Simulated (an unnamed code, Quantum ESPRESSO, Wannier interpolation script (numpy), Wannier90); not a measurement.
# Spin Hall response of ZnAu, part 2 of 2

Wanted: a Wannier model of ZnAu with spin–orbit coupling and its spin Hall conductivity.

unnamed code; PBE, plane waves, spinors with spin–orbit coupling; Wannier interpolation.

So far. Step 2 (Self-consistent run): The run, held to time reversal, converged; its Fermi energy lies at 17.28 eV on this program's zero. Step 3 (The Wannier set): The run wrote the overlaps, projections and energies for the next step.

### Step 5. A changed input

Level of this step: Wannier interpolation of PBE plane-wave DFT on spinors with spin-orbit coupling, PAW potentials; rigid bands, intrinsic parts (Wannier interpolation script (numpy)).

One choice of the model is changed to see whether the results hang on it: no averaging over the point group.

berry.in reads:

```
seed = w
model = projections
fermi_energy = 17.28066
temperature = 100
threads = 2
electrons = 23
meshes = 24 24 24
outer_window = 6.3 56.82
frozen_window = 6.3 20.28
subspace_iterations = 15
spread_steps = 150
start = atomic
l_leaves_out = 2 5  # p shells of the metals
broadening = 0.1
symmetrise = false
reduce_mesh = false
bands_file = bands.tsv
path = 0 0 0  0 0.5 0  0.5 0.5 0  0 0 0  0.5 0.5 0.5  0 0.5 0
check_window = 1.5
```

Command:

```sh
> python berry.py berry.in
```

The log of the run:

```text
Wannier interpolation of Berry-phase quantities

 bands 86, functions 36, k-points 64 (4 4 4), neighbours 6
 states in the outer window: 66 to 74; frozen: 22 to 28
 subspace: Omega_I = 22.0805 A^2 after 15 iterations; least singular value of the projections 1.06e-01; spread descent 42 steps; share on the trial orbitals 0.9902
 total spread 36.1391 A^2
   n      centre (A)                     spread (A^2)
   1    1.5735    1.5735    1.5735     1.3993
   2    1.5735    1.5735    1.5735     1.3993
   3    1.5735    1.5735    1.5735     1.4430
   4    1.5735    1.5735    1.5735     1.4430
   5    1.5735    1.5735    1.5735     1.4431
   6    1.5735    1.5735    1.5735     1.4431
[...]
sums are averaged over 1 operations of the point group (0 with time reversal)
 Fermi level of the model for 23 electrons at 100 K: 17.0390 eV (-242 meV from the typed one)

 bands on the path within 1.5 eV of the Fermi level: miss against the run's own, r.m.s. 112.9 meV, largest 297 meV (126 levels)
 model ready after 14 s

 anomalous Hall conductivity at the Fermi level (S/cm)
   mesh            T = 0: yz          zx          xy    |  T: yz          zx          xy       seconds   points summed
   24   24   24          0.0         0.0         0.0  |         0.0         0.0         0.0      15.7     13824
 mesh 24 24 24: spin Hall z:xy x:yz y:zx     275.6     273.4     271.2; orbital     392.2     396.9     390.2; Nernst   0.000   0.000   0.000
 largest part removed by the averaging on the shifted mesh 24 24 24 (noise of model and mesh): ahc 0, shc 0, ohc 0

 at the Fermi level, T = 100 K: states below 23.005, density of states 0.397 /eV a cell
[...]
plasma energies xx yy zz (eV):    7.692    8.636    8.629
[...]
spin Hall conductivity ((hbar/e) S/cm); rows current, columns field
   x        -0.1       -0.3       -0.1
             0.0        0.0      273.4
             0.1     -272.6       -0.2
   y        -0.1        0.2     -270.0
             0.2        0.1       -0.1
           271.2        0.1        0.2
   z         0.0      275.6       -0.4
          -276.7        0.0        0.4
             0.3       -0.3        0.0
 orbital (atom-centred) Hall conductivity ((hbar/e) S/cm); rows current, columns field
   x        -0.2       -2.1        0.0
             0.2        0.3      396.9
             0.2     -394.0       -0.4
   y        -0.1       -0.3     -391.8
             0.8       -0.1        0.0
           390.2       -0.2        0.2
   z        -0.2      392.2        0.6
          -390.9        0.2       -0.2
            -0.5        2.2        0.0
[...]
done after 30 s
```

The job ended after 30 s (2 threads of Arm Neoverse V2, shared host; peak memory 0.32 GiB).

This step gave:

```
gauge-invariant spread                             : 22.08 Å²
miss along the path near the Fermi energy, r.m.s.  : 0.1129 eV
miss along the path near the Fermi energy, largest : 0.2974 eV
total spread                                       : 36.14 Å²
```

The miss along the path goes from 113 to 113 meV r.m.s. That is beyond the limits, so its sums don't count.

### Step 6. Another try

One choice of the model is changed to see whether the results hang on it: a narrow outer window.

berry.in: that of step 5 with these lines changed.

```diff
@@ -6,4 +6,4 @@
 electrons = 23
-meshes = 24 24 24
-outer_window = 6.3 56.82
+meshes = 24 24 24  52 52 52
+reduce_mesh = true
 frozen_window = 6.3 20.28
@@ -14,4 +14,3 @@
 broadening = 0.1
-symmetrise = false
-reduce_mesh = false
+outer_window = 6.3 35.49
 bands_file = bands.tsv
```

Command:

```sh
> python berry.py berry.in
```

The log of the run:

```text
Wannier interpolation of Berry-phase quantities

 bands 86, functions 36, k-points 64 (4 4 4), neighbours 6
 states in the outer window: 36 to 42; frozen: 22 to 28
 subspace: Omega_I = 32.6630 A^2 after 15 iterations; least singular value of the projections 2.50e-12; spread descent 96 steps; share on the trial orbitals 0.9978
 total spread 51.9020 A^2
   n      centre (A)                     spread (A^2)
   1    1.5757    1.5720    1.5788     1.5001
   2    1.5721    1.5704    1.5732     1.4995
   3    1.5766    1.5710    1.5533     2.5559
   4    1.5743    1.5727    1.5745     2.6145
   5    1.5680    1.5748    1.5746     2.5526
   6    1.5789    1.5743    1.5720     2.4909
[...]
sums are averaged over 96 operations of the point group (48 with time reversal)
 Fermi level of the model for 23 electrons at 100 K: 17.1003 eV (-180 meV from the typed one)

 bands on the path within 1.5 eV of the Fermi level: miss against the run's own, r.m.s. 108.3 meV, largest 265 meV (130 levels)
 model ready after 9 s

 anomalous Hall conductivity at the Fermi level (S/cm)
   mesh            T = 0: yz          zx          xy    |  T: yz          zx          xy       seconds   points summed
   24   24   24          0.0         0.0         0.0  |         0.0         0.0         0.0      15.5     13824
   52   52   52          0.0         0.0         0.0  |         0.0         0.0         0.0       6.2      5376
 mesh 24 24 24: spin Hall z:xy x:yz y:zx     222.3     222.3     222.3; orbital     762.9     762.9     762.9; Nernst   0.000   0.000   0.000
 mesh 52 52 52: spin Hall z:xy x:yz y:zx     232.2     232.2     232.2; orbital     761.3     761.3     761.3; Nernst   0.000   0.000   0.000
 largest part removed by the averaging on the shifted mesh 24 24 24 (noise of model and mesh): ahc 7, shc 133, ohc 6

 at the Fermi level, T = 100 K: states below 23.004, density of states 0.422 /eV a cell
[...]
plasma energies xx yy zz (eV):    8.650    8.650    8.650
[...]
spin Hall conductivity ((hbar/e) S/cm); rows current, columns field
   x         0.0        0.0        0.0
             0.0        0.0      232.2
             0.0     -232.2        0.0
   y         0.0        0.0     -232.2
             0.0        0.0        0.0
           232.2        0.0        0.0
   z         0.0      232.2        0.0
          -232.2        0.0        0.0
             0.0        0.0        0.0
 orbital (atom-centred) Hall conductivity ((hbar/e) S/cm); rows current, columns field
   x         0.0        0.0        0.0
             0.0        0.0      761.3
             0.0     -761.3        0.0
   y         0.0        0.0     -761.3
             0.0        0.0        0.0
           761.3        0.0        0.0
   z         0.0      761.3        0.0
          -761.3        0.0        0.0
             0.0        0.0        0.0
[...]
done after 31 s
```

Elapsed: 31 s, on 2 threads; peak memory 0.32 GiB.

Numbers from this step:

- gauge-invariant spread: 32.66 Å²
- miss along the path near the Fermi energy, r.m.s.: 0.1083 eV
- miss along the path near the Fermi energy, largest: 0.2651 eV
- total spread: 51.90 Å²

The miss along the path goes from 113 to 108 meV r.m.s. That is beyond the limits, so its sums don't count.

### Step 7. Results

```yaml
hall_conductivities: none obtained
```

**Reading.** No Hall value is taken from this chain: the model missed its limits, as told above.

[Logs and program files are shortened in this print: banners, set-up blocks, solver, clock and traceback lines can be left out without a mark of their own.]

[Logs are printed without paths, hosts, clocks, repeated set-up lines and the standing remarks that a program may print on its own settings, such as how far it seeks lower states.]

[Hosts, paths, dates, database ids (printed as entryN), source tags and the programs' standing remarks are cut or masked in the printed files.]

[Where a cell is said to come from a database of computed structures, the database is the Materials Project.]

[Lattice constants of own cells that a recipe calls measured were typed without a cited source.]

[This study's Quantum ESPRESSO runs used version 7.5.]
